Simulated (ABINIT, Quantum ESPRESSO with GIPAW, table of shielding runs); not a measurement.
# Shieldings in RbCl in space group Pm-3m from a nuclear dipole's orbital moment, part 2 of 2

How well do two plane-wave methods agree on the shieldings of RbCl in space group Pm-3m?

ABINIT 10.8.3 and Quantum ESPRESSO with GIPAW.

So far, shielding along dipole (ppm): step 4 (converse method: dipole on Rb1; PBE, zora 0, 25 Ha, 4×4×4 …) 2951.

## (5) Converse method: dipole on Rb1; PBE, zora 3, 25 Ha, 4×4×4 (shifted)

Level of this step: DFT, PBE, plane-wave PAW (JTH 2.0), spin-orbit coupling with all ZORA dipole terms (zora 3), shielding from the orbital moment that a nuclear dipole induces (ABINIT).

Against a zora 0 run on the same mesh, two-component wave functions with spin-orbit coupling and the ZORA dipole terms are switched on, to see what they add.

File run.abi:

```
ndtset 2
acell 3*1.0 Angstrom
rprim
  3.74000000 0.00000000 0.00000000
  0.00000000 3.74000000 0.00000000
  0.00000000 0.00000000 3.74000000
natom 2
ntypat 2
znucl 37 17
typat 1 2
xred
  0.00000000 0.00000000 0.00000000
  0.50000000 0.50000000 0.50000000
pseudos "Rb_PBE_JTH.xml, Cl_PBE_JTH.xml"
ecut 25
pawecutdg 50
pawovlp -1
kptopt 3
ngkpt 4 4 4
nshiftk 1
shiftk 0.5 0.5 0.5
nband 16
occopt 1
zora 3
nspinor 2
nsym 1
symmorphi 0
istwfk *1
chkprim 0
chksymbreak 0
chksymtnons 0
optforces 0
optstress 0
pawcpxocc 2
usexcnhat 0
paral_atom 0
paral_kgb 0
prtden 0
prteig 0
prtebands 0
prtgsr 0
natnd 1
iatnd 1
atndlist 1 0 0
tolvrs1 1d-14
nstep1 50
rfddk2 1
rfdir2 1 1 1
iscf2 -3
getwfk2 -1
orbmag2 2
tolwfr2 1d-18
nstep2 30
prtwf2 0
```

The run is started by

```
> abinit run.abi > log
```

Numbers of over 12 decimals in the logs are rounded to 6 here.

Output:

```text
[... set-up and SCF cycles left out ...]

 Orbital magnetic moment computed with DFPT derivative wavefunctions

 Orbital magnetic moment, Cartesian directions :
 -2.96836670E-03 -4.47363091E-10 -1.34763293E-10

 Chern vector, Cartesian directions :
 -6.97424399E-08  2.64116349E-12  2.17036797E-13

 Orbital magnetic moment, term-by-term breakdown :
     rho(1) CC :  -1.75505654E-03 -1.06490798E-10 -5.43260300E-11
    rho(1) VV1 :   5.55335599E-04  1.62766648E-13 -1.04886676E-12
    rho(1) VV2 :  -3.38193109E-05 -1.40615863E-12  4.59134864E-12
     rho(0) NL :   3.53790862E-03 -3.27800936E-10 -9.76411450E-11
   <L_R> terms :  -1.96818201E-03 -1.18278430E-11  1.36611227E-11
 <A0.An> terms :   2.35265866E-05 -1.21665561E-16  2.77160571E-16
    Lamb terms :  -3.32807964E-03  0.00000000E+00  0.00000000E+00
 Chern vector, term-by-term breakdown :
  Ch CC :   4.40315243E-06  2.62095625E-12  2.07827670E-13
 Ch vv1 :  -4.47289487E-06  2.02072367E-14  9.20912680E-15
 Ch vv2 :  -6.56450534E-21  5.25332935E-23  1.14145348E-22
[...]
---- first-order wavefunction calculations are completed ----

 respfn : d/dk was computed, but no 2DTE, so no DDB output.

== END DATASET(S) ==
```

Along the dipole the shielding is 2968.4 ppm. The Chern vector, which should vanish, has length 7.0e-08.

## (6) Converse method: dipole on Rb1; LDA, zora 0, 25 Ha, 4×4×4 (shifted)

Against the PBE run at zora 0 on the same mesh, the functional is changed.

Changes to run.abi since step 5:

```diff
@@ -13,3 +13,3 @@
   0.50000000 0.50000000 0.50000000
-pseudos "Rb_PBE_JTH.xml, Cl_PBE_JTH.xml"
+pseudos "Rb_LDA_JTH.xml, Cl_LDA_JTH.xml"
 ecut 25
@@ -21,6 +21,4 @@
 shiftk 0.5 0.5 0.5
-nband 16
+nband 8
 occopt 1
-zora 3
-nspinor 2
 nsym 1
```

The run is started by

```
> abinit run.abi > log
```

Output:

```text
[... set-up and SCF cycles left out ...]

 Orbital magnetic moment computed with DFPT derivative wavefunctions

 Orbital magnetic moment, Cartesian directions :
 -2.89032865E-03 -1.46545293E-09 -4.27248646E-10

 Chern vector, Cartesian directions :
 -2.60219327E-07  8.93855505E-15  2.46572536E-12

 Orbital magnetic moment, term-by-term breakdown :
     rho(1) CC :  -1.82943628E-03  1.90667500E-12 -8.01015542E-11
    rho(1) VV1 :   6.02180164E-04  2.29043197E-13 -2.25960163E-13
    rho(1) VV2 :  -3.80025801E-05  1.66335227E-12 -1.47084499E-12
     rho(0) NL :   3.69224025E-03 -1.32013080E-09 -5.18333018E-10
   <L_R> terms :  -2.01392800E-03 -1.49121307E-10  1.72883287E-10
 <A0.An> terms :   2.17933662E-05  1.06612493E-16 -5.55525551E-16
    Lamb terms :  -3.32517556E-03  0.00000000E+00  0.00000000E+00
 Chern vector, term-by-term breakdown :
  Ch CC :   4.46152175E-06  1.03232660E-14  2.46476402E-12
 Ch vv1 :  -4.72174107E-06 -1.38471118E-15  9.61339554E-16
 Ch vv2 :  -3.81164826E-21  2.69503934E-22  3.53993361E-22
[...]
---- first-order wavefunction calculations are completed ----

 respfn : d/dk was computed, but no 2DTE, so no DDB output.

== END DATASET(S) ==
```

Along the dipole the shielding is 2890.3 ppm. The Chern vector, which should vanish, has length 2.6e-07. In mesh series on salts like this, lengths over 2.5e-7 went with errors from several ppm on light ions to many hundreds on heavy ones, so the run counts as not converged.

## (7) A run with a fault

Changes to run.abi since step 6:

```diff
@@ -13,3 +13,3 @@
   0.50000000 0.50000000 0.50000000
-pseudos "Rb_LDA_JTH.xml, Cl_LDA_JTH.xml"
+pseudos "Rb_PBE_JTH.xml, Cl_PBE_JTH.xml"
 ecut 25
@@ -21,3 +21,3 @@
 shiftk 0.5 0.5 0.5
-nband 8
+nband 10
 occopt 1
```

The run is started by

```
> abinit run.abi > log
```

Output:

```text
DATASET    1 : space group P1 (#  1); Bravais aP (primitive triclinic)
[...]
Values of the parameters that define the memory need for DATASET  1.
     intxc =       0    ionmov =       0      iscf =      17    lmnmax =      13
     lnmax =       5     mgfft =      32  mpssoang =       3    mqgrid =    3001
     natom =       2  nloc_mem =       2    nspden =       1   nspinor =       1
    nsppol =       1      nsym =       1    n1xccc =       1    ntypat =       2
    occopt =       1   xclevel =       2
       mpw =        2118          nfft =       32768          nkpt =          64
 PAW method is used; the additional fine FFT grid is defined by:
   mgfftf=        48    nfftf =    110592
[...]
DATASET    2 : space group P1 (#  1); Bravais aP (primitive triclinic)
[...]
Values of the parameters that define the memory need for DATASET  2 (RF).
     intxc =       0      iscf =      -3    lmnmax =      13     lnmax =       5
     mgfft =      32  mpssoang =       3    mqgrid =    3001     natom =       2
  nloc_mem =       2    nspden =       1   nspinor =       1    nsppol =       1
      nsym =       1    n1xccc =       1    ntypat =       2    occopt =       1
   xclevel =       2
      nfft =       32768          nkpt =          64
[...]
acell      1.8897261259E+00  1.8897261259E+00  1.8897261259E+00 Bohr
              amu      8.54678000E+01  3.54527000E+01
         atndlist      1.0000000000E+00  0.0000000000E+00  0.0000000000E+00
[...]
ecut      2.50000000E+01 Hartree
           getwfk1          0
           getwfk2         -1
            iatnd        1    0
             iscf1         17
             iscf2         -3
              ixc     -101130
           jdtset        1    2
     [kpt list left out]
           kptopt           3
         kptrlatt        4    0    0      0    4    0      0    0    4
[...]
natnd           1
            natom           2
            nband          10
           ndtset           2
            ngfft          32      32      32
          ngfftdg          48      48      48
             nkpt          64
            nstep1         50
            nstep2         30
             nsym           1
           ntypat           2
        nucdipmom      1.0000000000E+00  0.0000000000E+00  0.0000000000E+00
[...]
occ      2.000000  2.000000  2.000000  2.000000  2.000000  2.000000
[...]
optforces           0
        optstress           0
           orbmag1          0
           orbmag2          2
        pawcpxocc           2
        pawecutdg      5.00000000E+01 Hartree
          pawovlp     -1.0000000000E+00
[...]
rfddk1          0
[...]
Initialisation of the first-order wave-functions :
  ireadwf=   0
[...]
solver: {iscf: -3, nstep: 30, nline: 4, wfoptalg: 10, }
tolerances: {tolwfr: 1.00E-18, }
[...]
ETOT 21  -13.100162173252      5.329E-15 4.372E-01 0.000E+00
 ETOT 22  -13.100162173252      0.000E+00 7.388E-02 0.000E+00
 ETOT 23  -13.100162173252     -1.776E-15 4.848E-01 0.000E+00
 ETOT 24  -13.100162173252     -3.553E-15 7.416E-02 0.000E+00
 ETOT 25  -13.100162173252     -3.553E-15 5.399E-01 0.000E+00
 ETOT 26  -13.100162173252      8.882E-15 7.441E-02 0.000E+00
 ETOT 27  -13.100162173252      0.000E+00 4.988E-01 0.000E+00
 ETOT 28  -13.100162173252     -5.329E-15 7.463E-02 0.000E+00
 ETOT 29  -13.100162173252     -1.776E-15 4.947E-01 0.000E+00
 ETOT 30  -13.100162173252     -1.776E-15 7.622E-02 0.000E+00

 scprqt:  WARNING -
  nstep=   30 was not enough SCF cycles to converge;
  maximum residual=  7.622E-02 exceeds tolwfr=  1.000E-18
[...]
----iterations are completed or convergence reached----
[...]
f-sum rule ratio=    1.1493279419E+00
 Expectation of eigenvalue derivatives (hartree) for nkpt=  64  k points:
  (in case of degenerate eigenvalues, averaged derivative)
 [levels by k-point left out]

 Nine components of 2nd-order total energy (hartree) are
 1,2,3: 0th-order hamiltonian combined with 1st-order wavefunctions
     kin0=   1.88752740E+01 eigvalue=   2.03367417E+00  local=  -1.12652406E+01  nclr dpl0=  -2.93155227E-07
 4,5,6: 1st-order hamiltonian combined with 1st and 0th-order wfs
     kin1=  -2.90678387E+01  Hartree=   0.00000000E+00     xc=   0.00000000E+00  nclr dpl1=  -7.24630322E-10
 7,8,9: eventually, occupation + non-local contributions
    edocc=   2.98760371E+00     enl0=  -8.43340073E-03   enl1=   3.34479891E+00
 10: eventually, PAW "on-site" Hxc contribution: epaw1=   0.00000000E+00
 1-10 gives the relaxation energy (to be shifted if some occ is /=2.0)
   erelax=  -1.31001622E+01
 11 Contribution from 1st-order change of wavefunctions overlap
 eovl1 =  -2.38556014E-01
  No Ewald or frozen-wf contrib.: the relaxation energy is the total one
 2DEtotal=   -0.1310016217E+02 Ha. Also 2DEtotal=   -0.356473572781E+03 eV
    (  non-var. 2DEtotal :   -1.3100075893E+01 Ha)
[...]
Orbital magnetic moment computed with DFPT derivative wavefunctions

 Orbital magnetic moment, Cartesian directions :
 -2.92901762E-03 -1.30438705E-06  6.46067951E-06

 Chern vector, Cartesian directions :
  1.79203764E-07 -9.11734332E-09  1.11392307E-07

 Orbital magnetic moment, term-by-term breakdown :
     rho(1) CC :  -1.82942123E-03 -1.25519542E-06  6.47230738E-06
    rho(1) VV1 :   5.93950566E-04 -4.94734206E-08 -1.06096592E-08
    rho(1) VV2 :  -3.61179876E-05 -1.01892002E-11 -1.95105215E-11
     rho(0) NL :   3.64369375E-03  3.96434403E-10 -9.86951006E-10
   <L_R> terms :  -1.99652966E-03 -1.04458574E-10 -1.17461306E-11
 <A0.An> terms :   2.34865754E-05  4.35240743E-17 -8.05007520E-16
    Lamb terms :  -3.32807964E-03  0.00000000E+00  0.00000000E+00
 Chern vector, term-by-term breakdown :
  Ch CC :   4.72712993E-06 -8.65178935E-09  1.12208547E-07
 Ch vv1 :  -4.54792616E-06 -4.65553979E-10 -8.16239958E-10
 Ch vv2 :  -2.54109884E-21  6.03712438E-22 -5.90965505E-22
[...]
---- first-order wavefunction calculations are completed ----

 respfn : d/dk was computed, but no 2DTE, so no DDB output.

== END DATASET(S) ==

[key lines of the parts left out:]
Total energy DC (eV): -9.36850499152669E+04
```

The run did not converge within its steps. The fault: empty bands under fixed occupations.

## (8) All levels side by side

The runs with the dipole on the other atom differ from those above in iatnd alone.

```csv
level,dipole on,shielding along it (ppm),Chern vector
"PBE, zora 0, 25 Ha, 4×4×4 (shifted)",Rb1,2951.1,1.7e-07
"PBE, zora 0, 25 Ha, 4×4×4 (shifted)",Cl2,818.5,4.7e-07
"PBE, zora 3, 25 Ha, 4×4×4 (shifted)",Rb1,2968.4,7.0e-08
"PBE, zora 3, 25 Ha, 4×4×4 (shifted)",Cl2,820.7,4.2e-07
"LDA, zora 0, 25 Ha, 4×4×4 (shifted)",Rb1,2890.3,2.6e-07
"LDA, zora 0, 25 Ha, 4×4×4 (shifted)",Cl2,775.3,7.1e-07
```

Isotropic shieldings in ppm, all without the macroscopic shape term. Core time is summed over the runs of a row, on shared hosts.

```csv
method,functional,relativity,cutoff,mesh,core time,σ Rb1,σ Cl2
GIPAW,PBE,scalar,55 Ry,5×5×5,1.7 min,2958.9,786.6
converse (too coarse for a site),PBE,zora 0,25 Ha,"4×4×4, shifted",-,2951.1,818.5
converse (too coarse for a site),PBE,zora 3,25 Ha,"4×4×4, shifted",-,2968.4,820.7
converse (too coarse for a site),LDA,zora 0,25 Ha,"4×4×4, shifted",-,2890.3,775.3
```

## (9) Results

```json
{"σ_iso of 87Rb (Rb1), GIPAW": "2958.9 ppm", "σ_iso of 87Rb (Rb1), converse, zora 0": "2951.1 ppm", "σ_iso of 35Cl (Cl2), GIPAW": "786.6 ppm", "σ_iso of 35Cl (Cl2), converse, zora 0, not converged": "818.5 ppm"}
```

On the one mesh run at this cutoff the Chern vector is over 2.5e-7 for the dipole on Cl2, so the converse value there is not converged with mesh or cutoff. The converse values lie -7.8 ppm (Rb1) and +31.9 ppm (Cl2) from GIPAW's. GIPAW's own mesh and cutoff were not varied. Going from zora 0 to zora 3 on the same mesh moves Rb1 by +17.2 ppm and Cl2 by +2.2 ppm. These runs aren't converged for every site and their mesh errors needn't cancel. That step holds the scalar ZORA dipole terms as well as spin-orbit coupling, for the valence alone: the frozen cores keep their Lamb term, so their own relativistic and spin response is missing. The spin response has no exchange-correlation kernel (nspden 1). LDA in place of PBE moves Rb1 by -60.8 ppm and Cl2 by -43.2 ppm. The mesh is too coarse for a site at least, so part of that may be mesh error. This build of gipaw.x prints that it isn't audited and that its numbers are no references by themselves. Atoms are fixed at the given structure, with no thermal motion. The shape term of a sphere, left out, would add about 11 ppm to every shielding, by GIPAW's valence susceptibility. The CsCl type is a high-pressure form for this salt, here at the volume of its database entry.

[Banner, clock, file and dataset-listing lines were taken out of the logs.]

[Logs are printed without paths, hosts, clocks, repeated set-up lines and the standing remarks that a program may print on its own settings, such as how far it seeks lower states.]

[Hosts, paths, dates, database ids (printed as entryN), source tags and the programs' standing remarks are cut or masked in the printed files.]

[This study's Quantum ESPRESSO runs used a patched development version (8.0dev).]
